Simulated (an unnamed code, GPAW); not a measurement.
# How NaTaSe2 (model structure) absorbs and reflects light

Aim: the dielectric function of NaTaSe2 (model structure), and the optical constants that follow from it. The cell was made here by substitution or stacking, whether or not such a phase is known. It was built so: All S replaced by Se and V replaced by Ta in the R3m structure of NaVS2. The cell is first relaxed with the unnamed code.

Program: GPAW 26.7.0. Level of theory: DFT, LDA, plane-wave PAW (GPAW data sets), scalar-relativistic, RPA, optical limit. Results are calculated unless marked as measured.

## (1) The structure

The structure is trigonal, space group R3m (No. 160). The conventional cell has a = 3.614 Å, b = 3.614 Å, c = 22.701 Å, α = 90.00°, β = 90.00°, γ = 120.00°. Nearest to Ta lie 6 Se at 2.45 to 2.58 Å. Nearest to Se lie 3 Ta at 2.58 Å and 3 Na at 3.03 Å. Se has 3 Ta at 2.45 Å and 3 Na at 3.31 Å nearest. Na has 6 Se at 3.03 to 3.31 Å nearest. All S replaced by Se and V replaced by Ta in the R3m structure of NaVS2. Farther neighbours and most contacts between anions are not listed.

## (2) Relaxation

The structure was built or cut out here, so it is relaxed before any spectrum is computed.

This step: DFT, LDA, plane-wave PAW, default files, scalar-relativistic, relaxation (unnamed code).

File input.yaml:

```yaml
crystal:
  lattice:
    - [1.8067767474, 1.0431430415, 7.5669351]
    - [-1.8067767474, 1.0431430415, 7.5669351]
    - [0.0, -2.086286083, 7.5669351]
  atoms:
    - { symbol: Ta, position: [0.0, 0.0, 0.0] }
    - { symbol: Se, position: [0.6, 0.6, 0.6] }
    - { symbol: Se, position: [0.39, 0.39, 0.39] }
    - { symbol: Na, position: [0.17, 0.17, 0.17] }
kpoints:
  mp_grid: { grid: [7, 7, 7] }
scf:
  occupations: { method: fermi_dirac, width: 0.05 }
hamiltonian:
  xc: lda
output:
  forces: true
  stress: true
relax:
  f_tol: 0.02
  max_steps: 50
  cell: {}
```

The run is started by

```bash
> dft run input.yaml --threads 1 --pin off --max-ram 4096MiB --backend cpu --events-out ev --progress --plain --runs-dir out
```

Numbers of over 12 decimals in the logs are rounded to 6 here.

What it wrote:

```text
basis.fft_grid_basis auto: the FFT boxes are laid along the combinations [[1, 0, -1], [0, 1, -1], [0, 0, 1]] of the cell's own vectors, 3.614, 3.614 and 7.849 Å long. The dense box has 25×25×54 points. Along the cell's own vectors, as sized, it would have 54×54×54, 4.67 times as many. Of the 6 symmetry operations that the crystal satisfies within crystal.symmetry.tolerance (time reversal apart; of a slab, those that  [...]
Engine: dft, x86_64-unknown-linux-gnu
Pseudopotentials: kind: paw
Pseudopotential: Ta, paw, valence charge 13, recommended cutoff 420 eV (normal), Ta.paw
Pseudopotential: Se, paw, valence charge 16, recommended cutoff 420 eV (normal), Se.paw
Pseudopotential: Na, paw, valence charge 9, recommended cutoff 420 eV (normal), Na.paw
Functional definition: SPW92
  exchange = slater_x
  correlation = pw_c
Crystal: 4 atoms, lattice volume = 85.570 Å³
Basis set: ecut = 420 eV, 1663 PW (Γ), FFT grids on a1−a3, a2−a3, a3
Bands: 33, of which v1, the nominal top of the filled ones, is band 27 counted from 1 (26 counted from 0)
Symmetry: 6 space group operations
Space group: R3m (ITA 160), of the structure as read, at distance tolerance 4.4e-5 Å
k-points: 44 of 343 (time reversal used)
Non-local potential: Ta, projectors of the file, l = 0: 3, l = 1: 2, l = 2: 2, l = 3: 1
Non-local potential: Se, projectors of the file, l = 0: 2, l = 1: 2, l = 2: 3, l = 3: 1
Non-local potential: Na, projectors of the file, l = 0: 3, l = 1: 2, l = 2: 1
PAW form: soft (Blöchl's): semilocal exchange-correlation on the pseudo side does not see the compensation charge
PAW frozen core: Ta, regenerated for the run's functional, and the local potential with it (the file was generated under x = pbe(κ = 0.804, μ = 0.219515), c = pbe(β = 0.066725))
PAW frozen core: Se, regenerated for the run's functional, and the local potential with it (the file was generated under x = pbe(κ = 0.804, μ = 0.219515), c = pbe(β = 0.066725))
PAW frozen core: Na, regenerated for the run's functional, and the local potential with it (the file was generated under x = pbe(κ = 0.804, μ = 0.219515), c = pbe(β = 0.066725))
PAW one-centre angular grid: Ta, 590 points (default); XC on 64 Gauss nodes
PAW one-centre angular grid: Se, 590 points (default); XC on 64 Gauss nodes
PAW one-centre angular grid: Na, 110 points (default); XC on 64 Gauss nodes
Initial density: superposition of atomic densities (neutral atoms: chi_scale 0, normalization atom), corrected by the library's trained network
Initial wavefunctions: pseudopotential atomic-orbital guess
Functional: x = slater, c = lda
SCF iter   1: F=—  HF=-21918.382525 eV  |F-HF|=—  |Δ(HF+E_count)|=         —  Δρ=5.95e-3  dr2=2.44e-2  ethr=1.77e-3  ⟨swp⟩=6.0  Hψ=5675  notcnv=0
preconditioner: auto → LDOS  [metal: Δε(μ)=0.077 eV  Ē_g=8.969 eV  σ=0.050 eV  W_gap=0.36  n_scr=30 (ndim 8)  ℏωp=17.0 eV  f_vac=0.099  D(μ)=1.46/eV (n_scr^D=4)  β→1.0]
SCF iter   2: F=—  HF=-21918.380382 eV  |F-HF|=—  |Δ(HF+E_count)|=   2.14e-3  Δρ=3.24e-3  dr2=7.89e-3  ethr=4.52e-5  ⟨swp⟩=2.0  Hψ=3211  notcnv=0  defer=1
SCF iter   3: F=—  HF=-21918.376899 eV  |F-HF|=—  |Δ(HF+E_count)|=   3.48e-3  Δρ=5.34e-4  dr2=2.12e-4  ethr=1.46e-5  ⟨swp⟩=2.0  Hψ=2844  notcnv=0  defer=1
SCF iter   4: F=—  HF=-21918.376840 eV  |F-HF|=—  |Δ(HF+E_count)|=   5.89e-5  Δρ=8.29e-5  dr2=7.33e-6  ethr=3.92e-7  ⟨swp⟩=2.0  Hψ=2591  notcnv=0  defer=1
SCF iter   5: F=—  HF=-21918.376838 eV  |F-HF|=—  |Δ(HF+E_count)|=   2.23e-6  Δρ=2.45e-5  dr2=8.08e-7  ethr=1.36e-8  ⟨swp⟩=2.0  Hψ=2561  notcnv=0  defer=1
SCF iter   6: F=-21918.376838 eV  HF=-21918.376838 eV  |F-HF|=4.99e-9  |Δ(HF+E_count)|=   5.84e-8  Δρ=7.40e-6  dr2=4.40e-8  ethr=1.85e-10  ⟨swp⟩=4.8  Hψ=5352  notcnv=0
SCF 1 converged in 6 iterations: F = -21918.376838 eV  dr2 = 4.40e-8
  greatest PAW one-centre occupation: 1.000 electrons in one spin orbital (limit 2), on the Ta atom at site 0 (counted from 0), in its partial waves of l = 0
relax step   1: F+E_penalty+E_count = -21918.37683760 eV  Δ(F+E_penalty+E_count) = +0.000e0 eV  max|allowed force component| = 3.710e0 eV/Å  Δτ_max = 0.0000 Å  P = +5.543 GPa  Ω = 85.570 Å³  (6 SCF iters, dr2 threshold 1.00e-7 eV, accepted)
Crystal: 4 atoms, lattice volume = 86.346 Å³
Basis set: ecut = 420 eV, 1675 PW (Γ), FFT grids on a1−a3, a2−a3, a3
Initial density: handed on by an earlier stage of this run
Initial wavefunctions: those handed on with the density
iter 1 solved again at ethr=3.51e-4 eV; its pass at ethr=3.10e-3 eV (dr2=1.89e-1 eV) is discarded
SCF iter   1: F=—  HF=-21919.011810 eV  |F-HF|=—  |Δ(HF+E_count)|=         —  Δρ=1.27e-2  dr2=1.92e-1  ethr=3.51e-4  ⟨swp⟩=1.0  Hψ=6694  notcnv=0
preconditioner: auto → LDOS  [insulator: Δε(μ)=0.126 eV  Ē_g=8.675 eV  σ=0.050 eV  W_gap=0.55  n_scr=30 (ndim 8)  ℏωp=17.0 eV  f_vac=0.067  D(μ)=0.82/eV (n_scr^D=2)  ε∞_Penn≈4.8  β→1.0]
SCF iter   2: F=—  HF=-21919.015101 eV  |F-HF|=—  |Δ(HF+E_count)|=   3.29e-3  Δρ=8.85e-3  dr2=2.53e-1  ethr=3.51e-4  ⟨swp⟩=3.4  Hψ=3067  notcnv=0
SCF iter   3: F=—  HF=-21918.957633 eV  |F-HF|=—  |Δ(HF+E_count)|=   5.75e-2  Δρ=1.11e-3  dr2=2.19e-3  ethr=3.51e-4  ⟨swp⟩=3.0  Hψ=2261  notcnv=0
SCF iter   4: F=—  HF=-21918.957609 eV  |F-HF|=—  |Δ(HF+E_count)|=   2.39e-5  Δρ=3.59e-4  dr2=1.44e-4  ethr=4.06e-6  ⟨swp⟩=2.0  Hψ=1878  notcnv=0
SCF iter   5: F=—  HF=-21918.957603 eV  |F-HF|=—  |Δ(HF+E_count)|=   6.11e-6  Δρ=6.80e-5  dr2=3.70e-6  ethr=2.66e-7  ⟨swp⟩=2.0  Hψ=1811  notcnv=0
SCF iter   6: F=-21918.957603 eV  HF=-21918.957603 eV  |F-HF|=1.81e-7  |Δ(HF+E_count)|=   1.36e-7  Δρ=1.64e-5  dr2=2.26e-7  ethr=7.41e-10  ⟨swp⟩=5.0  Hψ=5520  notcnv=0
SCF 2 converged in 6 iterations: F = -21918.957603 eV  dr2 = 2.26e-7
relax step   2: F+E_penalty+E_count = -21918.95760279 eV  Δ(F+E_penalty+E_count) = -5.808e-1 eV  max|allowed force component| = 4.359e-1 eV/Å  Δτ_max = 0.1949 Å  P = -3.978 GPa  Ω = 86.346 Å³  energy of the carried Pulay correction = -1.380e-4 eV  (6 SCF iters, dr2 threshold 4.00e-7 eV, accepted)
Crystal: 4 atoms, lattice volume = 78.287 Å³
Basis set: ecut = 420 eV, 1531 PW (Γ), FFT grids on a1−a3, a2−a3, a3
iter 1 solved again at ethr=6.71e-4 eV; its pass at ethr=3.10e-3 eV (dr2=3.62e-1 eV) is discarded
SCF iter   1: F=—  HF=-21919.169897 eV  |F-HF|=—  |Δ(HF+E_count)|=         —  Δρ=1.35e-2  dr2=3.66e-1  ethr=6.71e-4  ⟨swp⟩=1.0  Hψ=7318  notcnv=0
preconditioner: auto → LDOS  [metal: Δε(μ)=0.031 eV  Ē_g=8.844 eV  σ=0.050 eV  W_gap=0.15  n_scr=30 (ndim 8)  ℏωp=17.8 eV  f_vac=0.040  D(μ)=1.61/eV (n_scr^D=4)  β→1.0]
SCF iter   2: F=—  HF=-21919.124626 eV  |F-HF|=—  |Δ(HF+E_count)|=   4.53e-2  Δρ=7.75e-3  dr2=1.11e-1  ethr=6.71e-4  ⟨swp⟩=4.0  Hψ=2954  notcnv=0
SCF iter   3: F=—  HF=-21919.099204 eV  |F-HF|=—  |Δ(HF+E_count)|=   2.54e-2  Δρ=1.33e-3  dr2=5.21e-3  ethr=2.06e-4  ⟨swp⟩=3.0  Hψ=2335  notcnv=0  defer=6
SCF iter   4: F=—  HF=-21919.098479 eV  |F-HF|=—  |Δ(HF+E_count)|=   7.25e-4  Δρ=3.07e-4  dr2=1.92e-4  ethr=9.65e-6  ⟨swp⟩=2.0  Hψ=1916  notcnv=0  defer=6
SCF iter   5: F=—  HF=-21919.098460 eV  |F-HF|=—  |Δ(HF+E_count)|=   1.89e-5  Δρ=9.20e-5  dr2=1.31e-5  ethr=3.55e-7  ⟨swp⟩=2.0  Hψ=2568  notcnv=0  defer=6
SCF iter   6: F=—  HF=-21919.098450 eV  |F-HF|=—  |Δ(HF+E_count)|=   1.03e-5  Δρ=3.76e-5  dr2=9.36e-7  ethr=2.42e-8  ⟨swp⟩=2.0  Hψ=2583  notcnv=0  defer=6
SCF iter   7: F=-21919.098450 eV  HF=-21919.098450 eV  |F-HF|=6.78e-8  |Δ(HF+E_count)|=   2.07e-8  Δρ=6.06e-6  dr2=3.42e-8  ethr=7.41e-10  ⟨swp⟩=5.0  Hψ=5732  notcnv=0
SCF 3 converged in 7 iterations: F = -21919.098450 eV  dr2 = 3.42e-8
relax step   3: F+E_penalty+E_count = -21919.09844975 eV  Δ(F+E_penalty+E_count) = -1.408e-1 eV  max|allowed force component| = 4.042e-1 eV/Å  Δτ_max = 0.1446 Å  P = -0.911 GPa  Ω = 78.287 Å³  energy of the carried Pulay correction = +1.358e-3 eV  (7 SCF iters, dr2 threshold 4.00e-7 eV, accepted)
[...]
relax step   4: F+E_penalty+E_count = -21919.12274163 eV  Δ(F+E_penalty+E_count) = -2.429e-2 eV  max|allowed force component| = 8.756e-2 eV/Å  Δτ_max = 0.0231 Å  P = -0.198 GPa  Ω = 78.634 Å³  energy of the carried Pulay correction = +1.291e-3 eV  (5 SCF iters, dr2 threshold 4.00e-7 eV, accepted)
[...]
relax step   5: F+E_penalty+E_count = -21919.12396495 eV  Δ(F+E_penalty+E_count) = -1.223e-3 eV  max|allowed force component| = 1.999e-2 eV/Å  Δτ_max = 0.0148 Å  P = +0.097 GPa  Ω = 78.376 Å³  energy of the carried Pulay correction = +1.341e-3 eV  (5 SCF iters, dr2 threshold 4.00e-7 eV, accepted)
[...]
relax step   6: F+E_penalty+E_count = -21919.12396762 eV  Δ(F+E_penalty+E_count) = -2.663e-6 eV  max|allowed force component| = 1.554e-2 eV/Å  Δτ_max = 0.0026 Å  P = -0.043 GPa  Ω = 78.489 Å³  energy of the carried Pulay correction = +1.319e-3 eV  (5 SCF iters, dr2 threshold 2.45e-8 eV, accepted)
[...]
relax step   7: F+E_penalty+E_count = -21919.12293122 eV  Δ(F+E_penalty+E_count) = +1.036e-3 eV  max|allowed force component| = 1.555e-2 eV/Å  Δτ_max = 0.0000 Å  P = -0.051 GPa  Ω = 78.489 Å³  stress off target by 5.83e-2 GPa  SCF on the basis re-selected at this cell (its energy is not comparable with the rows above)  (6 SCF iters)
[...]
relax step   8: F+E_penalty+E_count = -21919.12295416 eV  Δ(F+E_penalty+E_count) = -2.294e-5 eV  max|allowed force component| = 6.574e-4 eV/Å  Δτ_max = 0.0009 Å  P = +0.000 GPa  Ω = 78.454 Å³  energy of the carried Pulay correction = +6.294e-6 eV  (4 SCF iters, dr2 threshold 8.50e-9 eV, accepted)
iter 1 solved again at ethr=4.90e-8 eV; its pass at ethr=3.10e-3 eV (dr2=2.65e-5 eV) is discarded
SCF iter   1: F=—  HF=-21919.122945 eV  |F-HF|=—  |Δ(HF+E_count)|=         —  Δρ=1.76e-6  dr2=1.69e-9  ethr=4.90e-8  ⟨swp⟩=3.1  Hψ=9086  notcnv=0
eigensolver tolerance schedule: the retry pair's looser diagonalisation over-reported the residual by 15696.11 of it (diagonalisation noise at 0.33 of the residual, at the tolerance the schedule requests for it); recorded, not acted on — ethr = c·dr2/N_el stays at c = 1.0e-1
preconditioner: auto → LDOS  [metal: Δε(μ)=0.031 eV  Ē_g=8.974 eV  σ=0.050 eV  W_gap=0.15  n_scr=30 (ndim 8)  ℏωp=17.8 eV  f_vac=0.045  D(μ)=1.14/eV (n_scr^D=2)  β→1.0]
SCF iter   2: F=—  HF=-21919.122944 eV  |F-HF|=—  |Δ(HF+E_count)|=   5.48e-7  Δρ=8.74e-7  dr2=1.82e-9  ethr=3.12e-12  ⟨swp⟩=3.0  Hψ=3511  notcnv=0
SCF iter   3: F=—  HF=-21919.122944 eV  |F-HF|=—  |Δ(HF+E_count)|=  8.11e-10  Δρ=2.68e-7  dr2=4.32e-11  ethr=3.12e-12  ⟨swp⟩=2.0  Hψ=2421  notcnv=0
SCF iter   4: F=-21919.122944 eV  HF=-21919.122944 eV  |F-HF|=3.64e-12  |Δ(HF+E_count)|=  7.28e-12  Δρ=6.69e-8  dr2=5.56e-12  ethr=1.00e-12  ⟨swp⟩=4.0  Hψ=4367  notcnv=0
SCF 9 converged in 4 iterations: F = -21919.122944 eV  dr2 = 5.56e-12
relax step   9: F+E_penalty+E_count = -21919.12294406 eV  Δ(F+E_penalty+E_count) = +1.010e-5 eV  max|allowed force component| = 6.332e-4 eV/Å  Δτ_max = 0.0000 Å  P = +0.000 GPa  Ω = 78.454 Å³  stress off target by 1.35e-3 GPa  SCF on the basis re-selected at this cell (its energy is not comparable with the rows above)  (4 SCF iters)
basis re-selected at this cell: Δ(F+E_penalty+E_count) = +1.010e-5 eV, ΔP = +0.000 GPa vs the last step (what re-selecting the basis moved, of the pressure what is left beyond the Pulay correction that the steps carried, after the strain that the cell walked since its last selection, with what the two solves' SCF thresholds leave and, on support functions, any second-order correction that the steps lacked; it is no m [...]
SCF converged after 4 iterations
Free energy (F): -21919.122944 eV
Harris-Foulkes:  -21919.122944 eV  (|F-HF|=3.64e-12)
Internal energy: -21919.113377 eV  (E = F + TS)
E sigma→0 (E₀):  -21919.118161 eV
Entropy (-TS):   -0.009567 eV (-2.392 meV/atom)
Fermi energy:    11.912712 eV
--- Per-component energies (eV) ---
  E_band       = -1045.008132
  E_kinetic    = 731.888870
  E_local      = -6726.678219  (includes V_loc(G=0)·N_el)
  E_nonlocal   = -1041.866766
  E_hartree    = 3088.812188
  E_xc         = -465.561691
  E_vxc        = -455.160004  (∫ρ·V_xc dr)
  E_paw        = -12047.259846  (= ΣΔE_a)
  E_vpaw       = 269.184701  (= ΣTr[D̂ρ^β])
  E_aug_tail   = -0.001057  (compensation charges beyond the density's cutoff)
  E_ewald      = -5463.281373
  E_core_change = 4.834517  (= ΣΔE_core)
  E_smearing   = -0.009567  (= −TS)
  E_closure    = 0.000000  (closes the sum)
  Σ components = -21919.122944   (vs F -21919.122944, Δ=0.00e0)
--- Forces (eV/Å), atoms counted from 1 ---
  atom   1  Ta    -0.00000000    -0.00000000    -0.00035268
  atom   2  Se     0.00000000     0.00000000     0.00063296
  atom   3  Se    -0.00000000    -0.00000000    -0.00013846
  atom   4  Na    -0.00000000    -0.00000000    -0.00014279
  max |Σ_I F_I| component: 9.73e-7 eV/Å
--- Stress (GPa, compression-positive) ---
       -0.000376       0.000000      -0.000000
        0.000000      -0.000376      -0.000000
       -0.000000      -0.000000       0.001352
  P = ⅓ Tr σ = 0.0002 GPa (0.002 kbar)
--- Relaxed structure (7 steps of the walk, 7 accepted, 2 SCFs on fresh bases) ---
  F+E_penalty+E_count = -21919.12294406 eV   max|allowed force component| = 6.332e-4 eV/Å   (the final SCF, on the basis selected at the relaxed cell)
  cell:  # Å, volume = 78.4542 Å³
    - [1.737173, 1.002958, 7.504803]
    - [-1.737173, 1.002958, 7.504803]
    - [0, -2.005915, 7.504803]
  atoms:
    - { symbol: Ta, position: [-0.00153447, -0.00153447, -0.00153447] }
    - { symbol: Se, position: [0.592026, 0.592026, 0.592026] }
    - { symbol: Se, position: [0.404782, 0.404782, 0.404782] }
    - { symbol: Na, position: [0.164727, 0.164727, 0.164727] }
```

It took 61 s on 1 thread of Intel Xeon Platinum 8488C (Sapphire Rapids), shared host; peak memory 0.43 GiB.

The steps of the relaxation:

| step | energy less that of the first step (eV) | largest force component (eV/Å) | pressure (GPa) | volume (Å³) |
| --- | --- | --- | --- | --- |
| 1 | 0.0000 | 3.7102 | 5.54 | 85.57 |
| 2 | -0.5808 | 0.4359 | -3.98 | 86.35 |
| 3 | -0.7216 | 0.4042 | -0.91 | 78.29 |
| 4 | -0.7459 | 0.0876 | -0.20 | 78.63 |
| 5 | -0.7471 | 0.0200 | 0.10 | 78.38 |
| 6 | -0.7471 | 0.0155 | -0.04 | 78.49 |
| 7* | -0.7461 | 0.0155 | -0.05 | 78.49 |
| 8 | -0.7461 | 0.0007 | 0.00 | 78.45 |
| 9* | -0.7461 | 0.0006 | 0.00 | 78.45 |

Relaxation steps marked * repeat the geometry before them on a plane-wave basis chosen anew for their cell, so energy and pressure can jump there.

The run keeps the 6 symmetry operations that it works with, so distortions that break them were not tested.

| conventional cell, symmetrised | before | after | change |
| --- | --- | --- | --- |
| a (Å) | 3.614 | 3.474 | -3.9 % |
| b (Å) | 3.614 | 3.474 | -3.9 % |
| c (Å) | 22.701 | 22.514 | -0.8 % |
| volume (Å³/atom) | 21.39 | 19.61 | -8.3 % |

The atoms that moved most (Å, as changes of fractional coordinates times the final cell):

| atom | dx | dy | dz | length |
| --- | --- | --- | --- | --- |
| Se3 | 0.000 | 0.000 | 0.333 | 0.333 |
| Se2 | 0.000 | 0.000 | -0.180 | 0.180 |
| Na4 | 0.000 | 0.000 | -0.119 | 0.119 |
| Ta1 | 0.000 | 0.000 | -0.035 | 0.035 |

The relaxed structure:

```
Ta Se Na
1.0
     1.73717    1.00296    7.50480
    -1.73717    1.00296    7.50480
     0.00000   -2.00592    7.50480
Ta Se Na
1 2 1
Direct
  0.99847 0.99847 0.99847
  0.59203 0.59203 0.59203
  0.40478 0.40478 0.40478
  0.16473 0.16473 0.16473
```

The relaxation ends with a largest force component of 6.3e-4 eV/Å and a pressure of 0.00 GPa.

(Part 1 of 3 ends here.)

[Machine, clock and banner lines and Python warnings are left out of the logs.]

[Logs are printed without paths, hosts, clocks, repeated set-up lines and the standing remarks that a program may print on its own settings, such as how far it seeks lower states.]

[Hosts, paths, dates, database ids (printed as entryN), source tags and the programs' standing remarks are cut or masked in the printed files.]
